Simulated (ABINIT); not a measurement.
# SnS2 (Berndtite-2T): a self-consistent loop beyond G0W0, cycle by cycle

Wanted: G0W0 and self-consistent gaps of SnS2 (Berndtite-2T), with the cost of the cycles.

Calculated with ABINIT 10.8.3; PBE and many-body steps on it, plane waves.

The database entry behind the starting cell differs from later determinations by our own check (c about 0.5 % short), so it need not match the best structure at ambient conditions.

### 1. Starting point

The structure is trigonal, space group P-3m1 (No. 164). Conventional cell: a = 3.639 Å, b = 3.639 Å, c = 5.868 Å, α = 90.00°, β = 90.00°, γ = 120.00°. Sn has 6 S at 2.56 Å nearest. S has 3 Sn at 2.56 Å nearest. Farther neighbours and most contacts between anions are not listed.

The cell and positions come from the Crystallography Open Database and are kept as given unless a step says otherwise.

### 2. Empty states on the mesh, 3×3×2 mesh, 211 bands

This step: ABINIT 10.8.3; DFT, PBE, plane waves, norm-conserving pseudopotentials.

The sums over transitions need many empty states on a uniform mesh; this step solves for them.

File run.abi:

```
acell 3*1.0 Angstrom
rprim 
  3.639000000016 -0.000000000004 0.000000000000
  -1.819500000005 3.151466444388 0.000000000000
  0.000000000000 0.000000000000 5.868000000000
ntypat 2
znucl 50 16
natom 3
typat 1 2 2
xred 
  0.000000000000 0.000000000000 0.000000000000
  0.333333333333 0.666666666667 0.250000000000
  0.666666666667 0.333333333333 0.750000000000
pp_dirpath "pseudos"
pseudos "Sn.upf, S.upf"
ecut 38
ngkpt 3 3 2
nshiftk 1
shiftk 0 0 0
kptopt 1
chksymbreak 0
iscf -2
irdden 1
istwfk *1
nband 211
nbdbuf 18
tolwfr 1e-09
nstep 60
prtvol 0
indata_prefix "in"
outdata_prefix "out"
tmpdata_prefix "tmp"
```

The run is started by

```console
> OMP_NUM_THREADS=1 mpirun -n 4 abinit run.abi > log
```

Numbers of over 12 decimals in the logs are rounded to 6 here.

The program printed:

```text
.Version 10.8.3 of ABINIT. v10.8.2 released Aug 2026.

 Symmetries : space group P-3 m 1 (#164); Bravais hP (primitive hexag.)
[... echo of the input left out ...]
== DATASET  1 ==================================================================
-   mpi_nproc: 4, omp_nthreads: 1 (-1 if OMP is not activated)

--- !DatasetInfo
iteration_state: {dtset: 1, }
dimensions: {natom: 3, nkpt: 6, mband: 211, nsppol: 1, nspinor: 1, nspden: 1, mpw: 5155, }
cutoff_energies: {ecut:  38.0, pawecutdg:  -1.0, }
[...]
3.91834    3.91834    3.98976    4.01196    4.01196    4.01312    4.01312    4.01984
   4.06043    4.06858    4.07067    4.07067    4.07279    4.07347    4.08764    4.08765
   4.16654    4.17570    4.18348
 prteigrs : prtvol=0 or 1, do not print more k-points.

== END DATASET(S) ==============================================================
================================================================================

 -outvars: echo values of variables after computation  --------
            nband         211
             nkpt           6
          spgroup         164
 [... the other variables as echoed above ...]

 Calculation completed.
```

Wall time 2.6 min (4 MPI ranks of Intel Xeon 6975P-C (Granite Rapids), shared host); peak memory 0.44 GiB.

Numbers from this step:

| Quantity | Value |
| --- | --- |
| gap | 1.903 eV |
| k of the valence top | 0, 0, 0 |
| k of the conduction bottom | 0.3333, 0, 0.5 |
| least direct gap | 1.967 eV |
| k points computed | 6 |
| lowest point of the top converged band, above the valence top | 99.2201 eV |

On this mesh the gap is 1.903 eV.

The density comes from a self-consistent run that is not shown.

### 3. Screening, 3×3×2 mesh, 193 bands, screening to 163.3 eV

The RPA dielectric matrix is built and inverted for each q.

This step: RPA screening on PBE, plane waves, norm-conserving pseudopotentials.

run.abi: that of step 2 with these lines changed.

```diff
@@ -21,10 +21,11 @@
 chksymbreak 0
-iscf -2
-irdden 1
 istwfk *1
-nband 211
-nbdbuf 18
-tolwfr 1e-09
-nstep 60
-prtvol 0
+occopt 1
+irdwfk 1
+optdriver 3
+nband 193
+ecuteps 6
+inclvkb 2
+awtr 1
+symchi 1
 indata_prefix "in"
```

The program printed:

```text
.Version 10.8.3 of ABINIT. v10.8.2 released Aug 2026.

 Symmetries : space group P-3 m 1 (#164); Bravais hP (primitive hexag.)
[... echo of the input left out ...]
== DATASET  1 ==================================================================
-   mpi_nproc: 4, omp_nthreads: 1 (-1 if OMP is not activated)

--- !DatasetInfo
iteration_state: {dtset: 1, }
dimensions: {natom: 3, nkpt: 6, mband: 193, nsppol: 1, nspinor: 1, nspden: 1, mpw: 5155, }
cutoff_energies: {ecut:  38.0, pawecutdg:  -1.0, }
electrons: {nelect:   3.40000000E+01, charge:   0.00000000E+00, occopt:   1.00000000E+00, tsmear:   1.00000000E-02, }

 SCREENING: Calculation of the susceptibility and dielectric matrices

 Based on a program developped by R.W. Godby, V. Olevano, G. Onida, and L. Reining.
 Incorporated in ABINIT by V. Olevano, G.-M. Rignanese, and M. Torrent.
.Using double precision arithmetic ; gwpc =  8

[... cell and pseudopotentials left out ...]
--------------------------------------------------------------------------------

 ==== K-mesh for the wavefunctions ====
 Number of points in the irreducible wedge :     6
[... list of points left out ...]
 Together with 12 symmetry operations and time-reversal symmetry
 yields    18 points in the full Brillouin Zone.

 ==== Q-mesh for the screening function ====
 Number of points in the irreducible wedge :     6
[... list of points left out ...]
 Together with 12 symmetry operations and time-reversal symmetry
 yields    18 points in the full Brillouin Zone.

 setmesh: FFT mesh size selected  =    24x   24x   45
          total number of points  =        25920

 vcoul_init : cutoff-mode = AUXILIARY_FUNCTION
 q-points for optical limit:   1
     1)      0.000010    0.000020    0.000030

- screening: taking advantage of time-reversal symmetry
- Maximum band index for partially occupied states nbvw = 17
- Remaining bands to be divided among processors   nbcw = 176
- Number of bands treated by each node ~44

 Number of electrons calculated from density =   34.0000; Expected =   34.0000
 average of density, n =  0.074868
 r_s =    1.4719
 omega_plasma =   26.3939 [eV]

 calculating chi0 at frequencies [eV] :
  1    0.000000E+00    0.000000E+00
  2    0.000000E+00    2.639395E+01

--------------------------------------------------------------------------------
  q-point number  1        q = ( 0.000000, 0.000000, 0.000000) [r.l.u.]
--------------------------------------------------------------------------------
[... chi0 elements left out ...]
 For q-point:  0.000010 0.000020 0.000030
  dielectric constant =  11.0371
  dielectric constant without local fields =  12.8446

  Average fulfillment of the sum rule on Im[epsilon] for q-point    1 :     75.16  [%]
[... wings left out ...]
  q-point number  2        q = ( 0.333333, 0.000000, 0.000000) [r.l.u.]
--------------------------------------------------------------------------------
[... chi0 elements left out ...]
  Average fulfillment of the sum rule on Im[epsilon] for q-point    2 :     78.81  [%]

 [... 4 further q-points ...]
```

It took 68 s on 4 MPI ranks; peak memory 1.1 GiB; 4.5 min of CPU time.

This step gave:

```yaml
eps_infinity_with_local_fields_on_this_mesh_along_the_program_s_q_direction: 11.04
the_same_without_local_fields: 12.84
plasma_frequency: 26.39 eV
plane_waves_in_the_screening_matrix: 313
```

Local fields lower ε∞ by 14 %. On a Γ-centred mesh this coarse the value itself is usually too large, while a short band sum pulls it down.

### 4. G0W0

The self-energy is evaluated for the states that the input lists, and the levels follow from it, in one-shot runs by the linearised quasiparticle equation.

This step: G0W0 on PBE, plane waves, norm-conserving pseudopotentials.

run.abi: that of step 3 with these lines changed.

```diff
@@ -24,8 +24,17 @@
 irdwfk 1
-optdriver 3
+optdriver 4
 nband 193
+gwcalctyp 0
+ecutsigx 38
+symsigma 1
+nkptgw 2
+kptgw 
+  0.0000000000 0.0000000000 0.0000000000
+  0.3333333333 0.0000000000 0.5000000000
+bdgw 
+  15 19
+  16 19
 ecuteps 6
-inclvkb 2
-awtr 1
-symchi 1
+irdscr 1
+ppmodel 1
 indata_prefix "in"
```

The program printed:

```text
.Version 10.8.3 of ABINIT. v10.8.2 released Aug 2026.

 Symmetries : space group P-3 m 1 (#164); Bravais hP (primitive hexag.)
[... echo of the input left out ...]
== DATASET  1 ==================================================================
-   mpi_nproc: 4, omp_nthreads: 1 (-1 if OMP is not activated)

--- !DatasetInfo
iteration_state: {dtset: 1, }
dimensions: {natom: 3, nkpt: 6, mband: 193, nsppol: 1, nspinor: 1, nspden: 1, mpw: 5155, }
cutoff_energies: {ecut:  38.0, pawecutdg:  -1.0, }
electrons: {nelect:   3.40000000E+01, charge:   0.00000000E+00, occopt:   1.00000000E+00, tsmear:   1.00000000E-02, }

 SIGMA: Calculation of the GW corrections

 Based on a program developped by R.W. Godby, V. Olevano, G. Onida, and L. Reining.
 Incorporated in ABINIT by V. Olevano, G.-M. Rignanese, and M. Torrent.
.Using double precision arithmetic ; gwpc =  8

[... cell and pseudopotentials left out ...]
--------------------------------------------------------------------------------

 ==== K-mesh for the wavefunctions ====
 Number of points in the irreducible wedge :     6
[... list of points left out ...]
 Together with 12 symmetry operations and time-reversal symmetry
 yields    18 points in the full Brillouin Zone.

 ==== Q-mesh for screening function ====
 Number of points in the irreducible wedge :     6
[... list of points left out ...]
 Together with 12 symmetry operations and time-reversal symmetry
 yields    18 points in the full Brillouin Zone.

 vcoul_init : cutoff-mode = AUXILIARY_FUNCTION
 q-points for optical limit:   1
     1)      0.000010    0.000020    0.000030
 setmesh: FFT mesh size selected  =    36x   36x   64
          total number of points  =        82944

 Number of electrons calculated from density =   34.0000; Expected =   34.0000
 average of density, n =  0.074868
 r_s =    1.4719
 omega_plasma =   26.3939 [eV]

 === KS Band Gaps ===
  >>>> For spin  1
   Minimum direct gap =   1.9668 [eV], located at k-point      :   0.0000  0.0000  0.0000
   Fundamental gap    =   1.9035 [eV], Top of valence bands at :   0.0000  0.0000  0.0000
                                       Bottom of conduction at :   0.3333  0.0000  0.5000
 SIGMA fundamental parameters:
 PLASMON POLE MODEL  1
 number of plane-waves for SigmaX                 5155
 number of plane-waves for SigmaC and W            313
 number of plane-waves for wavefunctions          5155
 number of bands                                   193
 number of independent spin polarizations            1
 number of spinorial components                      1
 number of k-points in IBZ                           6
 number of q-points in IBZ                           6
 number of symmetry operations                      12
 number of k-points in BZ                           18
 number of q-points in BZ                           18
 number of frequencies for dSigma/dE                 9
 frequency step for dSigma/dE [eV]                0.25
 number of omega for Sigma on real axis              0
 max omega for Sigma on real axis  [eV]           0.00
 zcut for avoiding poles [eV]                     0.10

 EPSILON^-1 parameters (SCR file):
 dimension of the eps^-1 matrix on file            313
 dimension of the eps^-1 matrix used               313
 number of plane-waves for wavefunctions          5155
 number of bands                                   193
 number of q-points in IBZ                           6
 number of frequencies                               2
 number of real frequencies                          1
 number of imag frequencies                          1

 matrix elements of self-energy operator (all in [eV])

 Perturbative Calculation

--- !SelfEnergy_ee
iteration_state: {dtset: 1, }
kpoint     : [   0.000,    0.000,    0.000, ]
spin       : 1
KS_gap     :    1.967
QP_gap     :    2.907
Delta_QP_KS:    0.940
data: !SigmaeeData |
     Band     E0 <VxcDFT>   SigX SigC(E0)      Z dSigC/dE  Sig(E)    E-E0       E
       15   4.476 -13.684 -16.341   1.970   0.770  -0.298 -14.213  -0.529   3.946
       16   4.476 -13.684 -16.341   1.970   0.770  -0.298 -14.213  -0.529   3.946
       17   4.862 -13.523 -16.120   1.867   0.772  -0.295 -14.086  -0.563   4.298
       18   6.828 -13.103  -8.858  -3.773   0.797  -0.255 -12.727   0.377   7.205
       19   8.516 -10.943  -6.247  -4.318   0.808  -0.238 -10.638   0.305   8.821

--- !SelfEnergy_ee
iteration_state: {dtset: 1, }
kpoint     : [   0.333,    0.000,    0.500, ]
spin       : 1
KS_gap     :    2.444
QP_gap     :    3.349
Delta_QP_KS:    0.904
data: !SigmaeeData |
     Band     E0 <VxcDFT>   SigX SigC(E0)      Z dSigC/dE  Sig(E)    E-E0       E
       16   3.792 -12.736 -15.637   2.099   0.773  -0.294 -13.355  -0.620   3.172
       17   4.321 -13.384 -16.086   1.982   0.770  -0.298 -13.938  -0.554   3.767
       18   6.765 -12.867  -8.929  -3.497   0.795  -0.258 -12.516   0.350   7.115
       19   9.841 -11.001  -6.263  -4.381   0.804  -0.245 -10.714   0.288  10.129

== END DATASET(S) ==============================================================
================================================================================

 -outvars: echo values of variables after computation  --------
           etotal      0.0000000000E+00
            nband         193
             nkpt           6
          spgroup         164
 [... the other variables as echoed above ...]

 Calculation completed.
```

Elapsed: 25 s, on 4 MPI ranks; peak memory 1 GiB; 98 s of CPU time.

Numbers from this step:

```
G0W0 gap on the points computed              : 2.817 eV
starting gap on the mesh                     : 1.903 eV
k of the valence top                         : 0, 0, 0
k of the conduction bottom                   : 0.3333, 0, 0.5
Z at the valence top                         : 0.772
Z at the conduction bottom                   : 0.795
least direct G0W0 gap on the computed points : 2.907 eV
```

The gap on the mesh goes from 1.90 eV to 2.82 eV, a correction of +0.91 eV.

### 5. evGW0, cycle 1

This step: evGW0 on PBE, plane waves, norm-conserving pseudopotentials.

run.abi: that of step 4 with these lines changed.

```diff
@@ -26,12 +26,20 @@
 nband 193
-gwcalctyp 0
+gwcalctyp 10
 ecutsigx 38
 symsigma 1
-nkptgw 2
+nkptgw 6
 kptgw 
   0.0000000000 0.0000000000 0.0000000000
+  0.3333333333 0.0000000000 0.0000000000
+  0.3333333333 0.3333333333 0.0000000000
+  0.0000000000 0.0000000000 0.5000000000
   0.3333333333 0.0000000000 0.5000000000
+  0.3333333333 0.3333333333 0.5000000000
 bdgw 
-  15 19
-  16 19
+  12 21
+  12 21
+  12 21
+  12 21
+  12 21
+  12 21
 ecuteps 6
```

The program printed:

```text
.Version 10.8.3 of ABINIT. v10.8.2 released Aug 2026.

 Symmetries : space group P-3 m 1 (#164); Bravais hP (primitive hexag.)
[... echo of the input left out ...]
== DATASET  1 ==================================================================
-   mpi_nproc: 4, omp_nthreads: 1 (-1 if OMP is not activated)

--- !DatasetInfo
iteration_state: {dtset: 1, }
dimensions: {natom: 3, nkpt: 6, mband: 193, nsppol: 1, nspinor: 1, nspden: 1, mpw: 5155, }
cutoff_energies: {ecut:  38.0, pawecutdg:  -1.0, }
electrons: {nelect:   3.40000000E+01, charge:   0.00000000E+00, occopt:   1.00000000E+00, tsmear:   1.00000000E-02, }

 SIGMA: Calculation of the GW corrections

 Based on a program developped by R.W. Godby, V. Olevano, G. Onida, and L. Reining.
 Incorporated in ABINIT by V. Olevano, G.-M. Rignanese, and M. Torrent.
.Using double precision arithmetic ; gwpc =  8

[... cell and pseudopotentials left out ...]
--------------------------------------------------------------------------------

 ==== K-mesh for the wavefunctions ====
 Number of points in the irreducible wedge :     6
[... list of points left out ...]
 Together with 12 symmetry operations and time-reversal symmetry
 yields    18 points in the full Brillouin Zone.

 ==== Q-mesh for screening function ====
 Number of points in the irreducible wedge :     6
[... list of points left out ...]
 Together with 12 symmetry operations and time-reversal symmetry
 yields    18 points in the full Brillouin Zone.

 vcoul_init : cutoff-mode = AUXILIARY_FUNCTION
 q-points for optical limit:   1
     1)      0.000010    0.000020    0.000030
 setmesh: FFT mesh size selected  =    36x   36x   64
          total number of points  =        82944

 Number of electrons calculated from density =   34.0000; Expected =   34.0000
[...]
KS_gap     :    2.444
QP_gap     :    3.349
Delta_QP_KS:    0.904
data: !SigmaeeData |
     Band     E_DFT   <VxcDFT>   E(N-1)  <Hhartree>   SigX  SigC[E(N-1)]    Z     dSigC/dE  Sig[E(N)]  DeltaE  E(N)_pert E(N)_diago
[...]
--- !SelfEnergy_ee
iteration_state: {dtset: 1, }
kpoint     : [   0.333,    0.333,    0.500, ]
spin       : 1
KS_gap     :    3.437
QP_gap     :    4.469
Delta_QP_KS:    1.032
data: !SigmaeeData |
     Band     E_DFT   <VxcDFT>   E(N-1)  <Hhartree>   SigX  SigC[E(N-1)]    Z     dSigC/dE  Sig[E(N)]  DeltaE  E(N)_pert E(N)_diago
[...]
20    10.228   -11.081    10.228    21.309    -6.352    -4.366     0.805    -0.243   -10.790     0.291    10.519    10.590
       21    11.956   -12.049    11.956    24.005    -6.586    -4.926     0.792    -0.262   -11.623     0.425    12.381    12.493

 New Fermi energy :        2.083321E-01 Ha ,    5.669005E+00 eV

 === QP Band Gaps ===
  >>>> For spin  1
   Minimum direct gap =   3.1690 [eV], located at k-point      :   0.0000  0.0000  0.0000
   Fundamental gap    =   3.0736 [eV], Top of valence bands at :   0.0000  0.0000  0.0000
                                       Bottom of conduction at :   0.3333  0.0000  0.5000

 writing QP data on file : out_QPS

 Convergence of QP corrections
 >>>>> For spin  1 <<<<<
.  kptgw no:  1; Maximum DeltaE = (   0.000   0.000) for band index:  3
.  kptgw no:  2; Maximum DeltaE = (  -0.571  -0.000) for band index:  3
.  kptgw no:  3; Maximum DeltaE = (  -0.574   0.000) for band index:  6
.  kptgw no:  4; Maximum DeltaE = (  -0.576   0.025) for band index:  2
.  kptgw no:  5; Maximum DeltaE = (  -0.412   0.001) for band index:  2
.  kptgw no:  6; Maximum DeltaE = (  -0.641   0.008) for band index:  3

== END DATASET(S) ==============================================================
================================================================================

 -outvars: echo values of variables after computation  --------
           etotal      0.0000000000E+00
            nband         193
             nkpt           6
          spgroup         164
 [... the other variables as echoed above ...]

 Calculation completed.
```

Wall time 2.2 min (4 MPI ranks); peak memory 1.1 GiB.

This step gave:

```
quasiparticle gap on the mesh                         : 3.074 eV
gap of the density functional on the mesh             : 1.903 eV
k of the valence top                                  : 0, 0, 0
k of the conduction bottom                            : 0.3333, 0, 0.5
Z at the valence top                                  : 0.772
Z at the conduction bottom                            : 0.795
least direct quasiparticle gap on the computed points : 3.169 eV
```

Against G0W0 in ABINIT (3×3×2 mesh, 193 bands, screening to 163.3 eV, Godby-Needs plasmon pole), the gap moves by +0.257 eV. This first cycle still uses the starting levels; it takes the full correction, at all points of the mesh, and its linearised value is 2.817 eV.

### 6. evGW0, cycle 2

The corrected levels of the last cycle go back in.

run.abi: that of step 5 with these lines changed.

```diff
@@ -47,2 +47,3 @@
 ppmodel 1
+irdqps 1
 indata_prefix "in"
```

The program printed:

```text
.Version 10.8.3 of ABINIT. v10.8.2 released Aug 2026.

 Symmetries : space group P-3 m 1 (#164); Bravais hP (primitive hexag.)
[... echo of the input left out ...]
== DATASET  1 ==================================================================
-   mpi_nproc: 4, omp_nthreads: 1 (-1 if OMP is not activated)

--- !DatasetInfo
iteration_state: {dtset: 1, }
dimensions: {natom: 3, nkpt: 6, mband: 193, nsppol: 1, nspinor: 1, nspden: 1, mpw: 5155, }
cutoff_energies: {ecut:  38.0, pawecutdg:  -1.0, }
[...]
.  kptgw no:  4; Maximum DeltaE = (   0.067   0.000) for band index:  7
.  kptgw no:  5; Maximum DeltaE = (  -0.064   0.000) for band index: 10
.  kptgw no:  6; Maximum DeltaE = (   0.056   0.000) for band index:  7

== END DATASET(S) ==============================================================
================================================================================

 -outvars: echo values of variables after computation  --------
           etotal      0.0000000000E+00
            nband         193
             nkpt           6
          spgroup         164
 [... the other variables as echoed above ...]

 Calculation completed.
```

Run time: 2.2 min. Hardware: 4 MPI ranks; peak memory 1.1 GiB; 8.9 min of CPU time.

This step gave:

```
quasiparticle gap on the mesh                         : 2.914 eV
gap of the density functional on the mesh             : 1.903 eV
k of the valence top                                  : 0, 0, 0
k of the conduction bottom                            : 0.3333, 0, 0.5
least direct quasiparticle gap on the computed points : 3.011 eV
```

Against the cycle before, the gap moves by −0.160 eV.

(Part 1 of 3 ends here.)

[Paths, hosts, dates, memory and timing lines, banners, echoed tables and standing remarks are left out of the program output.]

[Logs are printed without paths, hosts, clocks, repeated set-up lines and the standing remarks that a program may print on its own settings, such as how far it seeks lower states.]

[Runs of the session that timed out or met a known fault of the program may be left out.]

[Hosts, paths, dates, database ids (printed as entryN), source tags and the programs' standing remarks are cut or masked in the printed files.]

[G0W0 gaps are taken among the corrected bands and points alone; a level outside them can change the order at an edge.]

[Where the unnamed code stands beside ABINIT at settings called matched, ABINIT's density can come from a denser mesh and the files from another edition; pairs whose starting gaps differed by over 0.03 eV were left out, so agreement reads better than it is.]
